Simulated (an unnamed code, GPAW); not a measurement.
# Second-order optical response of MoS2 (model structure)

Aim: the second-order susceptibility of MoS2 (model structure), which has no centre of inversion. The cell was made here by substitution or stacking, whether or not such a phase is known. The cell is first relaxed with the unnamed code.

Main program and level: GPAW 26.7.0; DFT, PBE, plane-wave PAW (GPAW data sets), scalar-relativistic, independent-particle second-harmonic generation.

## Step 1: Set-up

The cell holds 3 atoms: 1 Mo and 2 S. Cell: a = 3.093 Å, b = 3.093 Å, c = 29.962 Å, α = 90.0°, β = 90.0°, γ = 120.0°. All Se replaced by S in a single layer of MoSe2. Vacuum lies along c. The height across the vacuum is the one that the program set for its solve, not the one typed.

## Step 2: Relaxation

The structure was built or cut out here, so it is relaxed before any spectrum is computed.

This step: DFT, PBE, plane-wave PAW, default files, scalar-relativistic, relaxation (unnamed code).

The input, input.yaml:

```yaml
crystal:
  lattice:
    - [3.093477419, -5.8e-09, 0.0]
    - [-1.5467387045, 2.6790300338, 0.0]
    - [0.0, 0.0, 19.30763106]
  atoms:
    - { symbol: Mo, position: [0.0, 0.0, 0.5] }
    - { symbol: S, position: [0.3333333333, 0.6666666667, 0.57978623] }
    - { symbol: S, position: [0.3333333333, 0.6666666667, 0.42021377] }
  periodic: [true, true, false]
kpoints:
  mp_grid: { grid: [8, 8, 1] }
scf:
  occupations: { method: fermi_dirac, width: 0.05 }
hamiltonian:
  xc: pbe
output:
  forces: true
  stress: true
relax:
  f_tol: 0.02
  max_steps: 50
  cell: {}
```

On the command line:

```bash
dft run input.yaml --threads 1 --pin off --max-ram 4096MiB --backend cpu --events-out ev --progress --plain --runs-dir out
```

Numbers of over 12 decimals in the logs are rounded to 6 here.

Log:

```text
[...]
F+E_penalty+E_count = -6762.81580570 eV   max|allowed force component| = 1.792e-3 eV/Å   (the final SCF, on the basis selected at the relaxed cell)
  cell:  # Å, volume = 263.1767 Å³
    - [3.184737, -5.9574634982883835e-9, 0]
    - [-1.592368, 2.758063, 0]
    - [0, 0, 29.961932]
  atoms:
    - { symbol: Mo, position: [4.111937129797071e-18, 3.289549702545188e-17, 0.322203] }
    - { symbol: S, position: [0.333333, 0.666667, 0.374362] }
    - { symbol: S, position: [0.333333, 0.666667, 0.270044] }
[key lines of the parts left out:]
SCF converged after 7 iterations
Free energy (F): -6762.815806 eV
Fermi energy:    -5.056747 eV
P = ½ c Tr σ = -0.0072 N/m
```

Wall time 17 s (1 thread of Arm Neoverse V2, shared host); peak memory 0.4 GiB.

With the open boundary the program solves in a cell lengthened to 30.0 Å along the normal; volumes below are of that cell.

Relaxation path:

```tsv
step	energy less that of the first step (eV)	largest force component (eV/Å)	volume (Å³)
1	0.0000	1.0965	248.31
2	-0.1349	0.0431	264.25
3	-0.1352	0.0434	262.83
4	-0.1354	0.0016	263.18
5*	-0.1357	0.0018	263.18
```

Relaxation steps marked * repeat the geometry before them on a plane-wave basis chosen anew for their cell, so energy and pressure can jump there.

The run keeps the 12 symmetry operations that it works with, so distortions that break them were not tested.

```tsv
cell as run	before	after	change
a (Å)	3.093	3.185	+3.0 %
b (Å)	3.093	3.185	+3.0 %
```

The atoms that moved most (Å, along periodic axes as changes of fractional coordinates times the final cell, across vacuum about the mean position):

```tsv
atom	dx	dy	dz	length
S3	0.000	0.000	-0.022	0.022
S2	0.000	0.000	0.022	0.022
```

Final coordinates:

```cif
data_structure
_symmetry_space_group_name_H-M 'P 1'
_symmetry_Int_Tables_number 1
_cell_length_a 3.1847
_cell_length_b 3.1847
_cell_length_c 29.9619
_cell_angle_alpha 90.000
_cell_angle_beta 90.000
_cell_angle_gamma 120.000
_cell_volume 263.18
loop_
_atom_site_label
_atom_site_type_symbol
_atom_site_fract_x
_atom_site_fract_y
_atom_site_fract_z
_atom_site_occupancy
Mo1 Mo 0.00000 0.00000 0.32220 1
S2 S 0.33333 0.66667 0.37436 1
S3 S 0.33333 0.66667 0.27004 1
```

The relaxation ends with a largest force component of 0.0018 eV/Å.

## Step 3: Ground state

First the ground state: is it a metal or has it a gap?

This step: DFT, PBE, plane-wave PAW (GPAW data sets), scalar-relativistic, ground state (GPAW 26.7.0).

The cell differs from the one that the last finished run ended in (c 29.962 → 19.308 Å).

The input, gs.py:

```python
from ase import Atoms
from ase.dft.bandgap import bandgap
from gpaw import GPAW, PW, FermiDirac

atoms = Atoms(['Mo', 'S', 'S'],
              cell=[[3.184736567706, -0.000000005973, 0.000000000000],
                    [-1.592368278680, 2.758062774981, 0.000000000000],
                    [0.000000000000, 0.000000000000, 19.307631060000]],
              scaled_positions=[[0.000000000000, 0.000000000000, 0.500000000000],
                                [0.333333333333, 0.666666666667, 0.580940990200],
                                [0.333333333333, 0.666666666667, 0.419059009800]],
              pbc=[True, True, False])
atoms.calc = GPAW(mode=PW(450), xc='PBE', kpts={'size': (8, 8, 1), 'gamma': True},
                  occupations=FermiDirac(0.05), maxiter=150, txt='gs.txt')
print('energy (eV)', atoms.get_potential_energy())
print('Fermi level (eV)', atoms.calc.get_fermi_level())
print('valence electrons', atoms.calc.get_number_of_electrons())
print('gap (eV)', bandgap(atoms.calc, output=None)[0])
print('direct gap (eV)', bandgap(atoms.calc, direct=True, output=None)[0])
atoms.calc.write('gs.gpw')
```

On the command line:

```bash
OMP_NUM_THREADS=1 python gs.py
```

Log:

```text
__  _  _
 | _ |_)|_||  |
 |__||  | ||/\| - 26.7.0

Versions:
  Python: 3.12.14
  ASE:    3.29.0
  Numpy:  2.5.5
  Scipy:  1.18.1
  Libxc:  7.0.0

Input parameters:
  mode=PW(ecut=450.000000),
  kpts=MonkhorstPack(size=(8, 8, 1), gamma=True),
  maxiter=150,
  occupations=Occupations(name='fermi-dirac', width=0.05, fixmagmom=False),
  xc=XC(name='PBE')

Diagonalizing LCAO Hamiltonian
Converting LCAO to pw mode

[...]
|         18 |         3.950 |     0.000 |
|         19 |         4.465 |     0.000 |

Gap: 1.816 eV
Transition (v -> c):
  (s=0, k=0, n=12, [0.00, 0.00, 0.00]) -> (s=0, k=6, n=13, [0.38, 0.38, 0.00])
Direct/indirect transitions are different
Direct gap: 1.962 eV
Transition at: (s=0, k=6, n=12, [0.38, 0.38, 0.00])
vacuum-level: 4.253  # V

--- standard output ---
energy (eV) -22.101273
Fermi level (eV) -0.820128
valence electrons 26.0
gap (eV) 1.815559
direct gap (eV) 1.962150
[key lines of the parts left out:]
Converged in 10 steps
Free energy:     -22.101273
dipole moment: (-9.458774, -8.305940, 0.000006)  # |e|*Ang
```

Read-outs, printed or worked out from the files:

```
energy                 : -22.10 eV
Fermi energy           : -0.8201 eV
gap on the k-mesh      : 1.816 eV
direct gap on the mesh : 1.962 eV
electrons              : 26
```

There is a gap, 1.82 eV on this mesh (points off the mesh can give less).

## Step 4: Momentum matrix elements

Second-order sums need momentum matrix elements between all pairs of bands on a mesh that isn't folded by the point group.

This step: DFT, PBE, plane-wave PAW (GPAW data sets), scalar-relativistic, bands at fixed density, momentum matrix elements (GPAW 26.7.0).

The input, nlo.py:

```python
from ase.dft.bandgap import bandgap
from gpaw import GPAW, FermiDirac
from gpaw.nlopt.matrixel import make_nlodata

calc = GPAW('gs.gpw').fixed_density(kpts={'size': (24, 24, 1), 'gamma': True}, nbands=32, convergence={'bands': 26},
                                    occupations=FermiDirac(0.001), symmetry={'point_group': False, 'time_reversal': True}, txt='nlo.txt')
print('gap (eV)', bandgap(calc, output=None)[0])
print('direct gap (eV)', bandgap(calc, direct=True, output=None)[0])
print('top band over the Fermi level (eV)', min(calc.get_eigenvalues(kpt=k)[25] for k in range(len(calc.get_ibz_k_points()))) - calc.get_fermi_level())
calc.write('nlo.gpw', mode='all')
make_nlodata('nlo.gpw', ni=0, nf=26).write('mml.npz')
```

On the command line:

```bash
OMP_NUM_THREADS=1 python nlo.py
```

Log:

```text
Diagonalizing LCAO Hamiltonian
Converting LCAO to pw mode
convergence criteria:
- Maximum integral of absolute [eigenst]ate change: 4e-08 eV^2 / valence electron
maximum number of iterations: 150

SCF iterations
|iter     |      energy | eigst |  dens |
|iter:   1||             | +2.33 |       |
|iter:   2||             | +1.03 |       |
|iter:   3||             | +0.12 |       |
[...]
|iter:  10||             | -6.21 |       |
|iter:  11||             | -6.88 |       |
|iter:  12||             | -7.43c|       |
SCF steps: 12
  __  _  _
 | _ |_)|_||  |
[...]
Python: 3.12.14
  ASE:    3.29.0
  Numpy:  2.5.5
  Scipy:  1.18.1
  Libxc:  7.0.0

Input parameters:
  mode=PW(ecut=450.000000),
  convergence={'bands': 26},
  gpts=array([16, 16, 96]),
  kpts=MonkhorstPack(size=(24, 24, 1), gamma=True),
  maxiter=150,
  nbands=32,
  occupations=Occupations(name='fermi-dirac', width=0.001, fixmagmom=False),
  parallel={},
  symmetry=Symmetry(point_group=False),
  xc=XC(name='PBE')

--- standard output ---
gap (eV) 1.638969
direct gap (eV) 1.658306
top band over the Fermi level (eV) 9.812651
Calculating momentum matrix elements for spin channel 0.
```

Read-outs, printed or worked out from the files:

| Quantity | Value |
| --- | --- |
| direct gap on the mesh | 1.658 eV |

## Step 5: Second-harmonic generation

The second-order response, which needs sums over three bands.

This step: DFT, PBE, plane-wave PAW (GPAW data sets), scalar-relativistic, independent-particle second-harmonic generation (GPAW 26.7.0).

The input, shg.py:

```python
import numpy as np
from gpaw.mpi import world
from gpaw.nlopt.basic import NLOData
from gpaw.nlopt.shg import get_shg

nlodata = NLOData.load('mml.npz', comm=world)
w = np.linspace(0.05, 6, 121)
for pol in ['xxy', 'xxz', 'zxx', 'zzz']:
    x = get_shg(nlodata, freqs=w, eta=0.05, pol=pol, eshift=1.0, gauge='lg', out_name=f'shg_{pol}.npy')
    np.savetxt(f'shg_{pol}.txt', np.c_[w, x[1].real * 1e12, x[1].imag * 1e12], fmt='%.5g', header='eV, Re and Im chi(2) in pm/V')
```

On the command line:

```bash
OMP_NUM_THREADS=1 python shg.py
```

Log:

```text

--- standard output ---
Calculating SHG spectrum (in 1 cores).
Calculation in the lg gauge for element xxy.

Calculating SHG spectrum (in 1 cores).
Calculation in the lg gauge for element xxz.

Calculating SHG spectrum (in 1 cores).
Calculation in the lg gauge for element zxx.

Calculating SHG spectrum (in 1 cores).
Calculation in the lg gauge for element zzz.
```

This step gave:

| Item | Value |
| --- | --- |
| largest chi(2) component at low energy | 40.35 nm pm/V |
| largest chi(2) at a resonance | 469.7 nm pm/V |

The |χ(2)(−2ω;ω,ω)| by pump photon energy; values in nm pm/V:

```tsv
pump photon energy (eV)	xxy	xxz	zxx	zzz
0.25	41.9	2.7e-5	1.5e-5	4.9e-6
0.50	47.3	2.9e-5	1.5e-5	5.0e-6
0.75	58.9	3.1e-5	1.6e-5	5.3e-6
1.00	85.3	3.5e-5	1.6e-5	5.8e-6
1.25	179	4.1e-5	1.7e-5	6.5e-6
1.50	208	1.9e-4	1.9e-5	7.5e-6
1.75	283	2.2e-4	2.3e-5	9.1e-6
2.00	148	1.6e-4	2.0e-5	1.4e-5
2.25	322	1.3e-4	2.5e-5	1.7e-5
2.50	460	2.4e-5	4.5e-5	2.9e-5
2.75	395	1.6e-5	1.1e-4	5.8e-5
3.00	273	7.5e-5	1.4e-4	5.8e-5
3.25	241	2.5e-5	2.0e-4	3.9e-5
3.50	264	4.5e-5	9.1e-5	2.7e-5
3.75	240	2.0e-5	1.1e-4	2.0e-5
4.00	240	1.4e-5	6.4e-5	2.7e-5
4.25	91.0	1.9e-5	4.4e-5	1.9e-5
4.50	148	2.0e-5	7.3e-5	1.7e-5
4.75	131	1.0e-5	2.8e-5	6.6e-6
5.00	88.8	4.4e-6	3.4e-5	2.8e-5
5.25	100	1.6e-5	2.4e-5	8.1e-5
5.50	72.0	2.8e-5	1.0e-5	2.5e-5
5.75	66.9	4.1e-5	1.2e-4	1.5e-4
6.00	20.8	6.0e-5	1.2e-4	2.9e-5
```

## Step 6: Shift current

Without inversion, absorption moves charge within the cell, which gives a direct current under uniform light.

This step: DFT, PBE, plane-wave PAW (GPAW data sets), scalar-relativistic, independent-particle shift current (GPAW 26.7.0).

The input, shift.py:

```python
import numpy as np
from ase.units import Ha
from gpaw.mpi import world
from gpaw.nlopt.basic import NLOData
from gpaw.nlopt.shift import get_shift

nlodata = NLOData.load('mml.npz', comm=world)
w = np.linspace(0.0, 8, 121)
for pol in ['xxy', 'xxz', 'zxx', 'zzz']:
    x = get_shift(nlodata, freqs=w, eta=0.1, pol=pol, eshift=1.0 / Ha, Etol=0.01, out_name=f'shift_{pol}.npy')
    np.savetxt(f'shift_{pol}.txt', np.c_[w, x[1].real * 1e6], fmt='%.5g', header='eV, sigma in uA/V^2')
```

On the command line:

```bash
OMP_NUM_THREADS=1 python shift.py
```

Log:

```text

--- standard output ---
Calculating shift current (in 1 cores).
Calculation for element xxy.

Calculating shift current (in 1 cores).
Calculation for element xxz.

Calculating shift current (in 1 cores).
Calculation for element zxx.

Calculating shift current (in 1 cores).
Calculation for element zzz.
```

This step gave:

| Property | Result |
| --- | --- |
| largest shift conductivity in size | 33.62 nm uA/V² |

Table of shift-current conductivity by photon energy; values in nm uA/V²:

```tsv
photon energy (eV)	xxy	xxz	zxx	zzz
0.0	0	0	0	0
0.5	-0.0415	3.9e-9	1.2e-8	2.3e-9
1.0	-0.0961	8.6e-9	2.5e-8	4.8e-9
1.5	-0.191	1.5e-8	4.4e-8	7.7e-9
2.0	-0.429	2.3e-8	7.2e-8	1.1e-8
2.5	-2.13	1.6e-7	3.4e-7	1.7e-8
3.0	-8.75	-1.4e-6	-2.1e-6	2.4e-8
3.5	-21.4	4.3e-6	7.7e-6	-7.1e-9
4.0	-14.7	3.0e-6	6.6e-6	-3.7e-8
4.5	-13.2	4.0e-7	5.4e-8	9.1e-7
5.0	-9.29	-3.4e-7	4.4e-7	-1.9e-6
5.5	-4.99	-4.0e-7	-1.2e-6	4.5e-6
6.0	3.68	1.4e-6	2.2e-6	3.1e-6
6.5	4.90	-5.7e-6	5.9e-7	3.3e-6
7.0	9.42	-1.2e-6	2.1e-6	8.3e-7
7.5	2.59	-3.3e-7	3.3e-7	5.2e-7
8.0	3.74	9.2e-7	1.1e-6	-1.4e-6
```

## Step 7: Scissors in SHG of 2 eV

A scissors shift moves all empty bands up rigidly, as a cheap stand-in for the quasiparticle correction.

This step: DFT, PBE, plane-wave PAW (GPAW data sets), scalar-relativistic, independent-particle second-harmonic generation (GPAW 26.7.0).

The input, shg.py:

```python
import numpy as np
from gpaw.mpi import world
from gpaw.nlopt.basic import NLOData
from gpaw.nlopt.shg import get_shg

nlodata = NLOData.load('mml.npz', comm=world)
w = np.linspace(0.05, 6, 121)
for pol in ['xxy', 'xxz']:
    x = get_shg(nlodata, freqs=w, eta=0.1, pol=pol, eshift=2.0, gauge='lg', out_name=f'shg_{pol}.npy')
    np.savetxt(f'shg_{pol}.txt', np.c_[w, x[1].real * 1e12, x[1].imag * 1e12], fmt='%.5g', header='eV, Re and Im chi(2) in pm/V')
```

On the command line:

```bash
OMP_NUM_THREADS=1 python shg.py
```

Log:

```text

--- standard output ---
Calculating SHG spectrum (in 1 cores).
Calculation in the lg gauge for element xxy.

Calculating SHG spectrum (in 1 cores).
Calculation in the lg gauge for element xxz.
```

Numbers from this step:

| Item | Value |
| --- | --- |
| largest chi(2) component at low energy | 21.15 nm pm/V |
| largest chi(2) at a resonance | 259.2 nm pm/V |

Table of |χ(2)(−2ω;ω,ω)| by pump photon energy; values in nm pm/V:

```tsv
pump photon energy (eV)	xxy	xxz
0.25	21.6	1.7e-5
0.50	23.2	1.8e-5
0.75	26.3	1.9e-5
1.00	31.7	2.1e-5
1.25	41.3	2.3e-5
1.50	61.3	2.7e-5
1.75	118	2.8e-5
2.00	140	1.1e-4
2.25	182	1.5e-4
2.50	145	1.2e-4
2.75	204	7.8e-5
3.00	256	2.4e-5
3.25	201	1.8e-5
3.50	208	3.3e-5
3.75	199	1.9e-5
4.00	181	4.6e-5
4.25	113	3.5e-5
4.50	82.7	2.8e-5
4.75	144	2.6e-5
5.00	123	1.8e-5
5.25	136	2.0e-5
5.50	63.4	2.1e-5
5.75	77.9	1.1e-5
6.00	85.1	1.4e-5
```

The low-energy χ(2) xxy goes from 40.3 to 21.1 nm pm/V.

## Step 8: What came out

```json
{"largest chi(2) component at low energy (second-harmonic generation, xxy, scissors 1 eV)": "40.3 nm pm/V", "largest shift conductivity in size (shift current, scissors 1 eV)": "33.6 nm uA/V²", "largest chi(2) component at low energy (scissors in SHG of 2 eV, xxy)": "21.1 nm pm/V"}
```

In words: χ(2) at low energy, read on the largest component that both runs hold, moves in “scissors in SHG of 2 eV” (-48 %). The largest component at low energy is 40.3 nm pm/V with a scissors shift of 1 eV; the highest resonance of the components run reaches 470 nm pm/V on the program's fine grid, a height that hangs on mesh and broadening. Heights and fine structure depend on the k-mesh and the broadening typed. These are independent-particle sums without local fields or excitons; the scissors shift is typed, and χ(2) falls as the gap grows. The scripts print values over the cell's volume; the tables give them times the cell height, 1.93 nm. Besides steps told in other documents, this task had 1 step that the program refused or didn't finish; those not told in a step above aren't shown.

[Machine, clock and banner lines and Python warnings are left out of the logs.]

[Logs are printed without paths, hosts, clocks, repeated set-up lines and the standing remarks that a program may print on its own settings, such as how far it seeks lower states.]

[Hosts, paths, dates, database ids (printed as entryN), source tags and the programs' standing remarks are cut or masked in the printed files.]
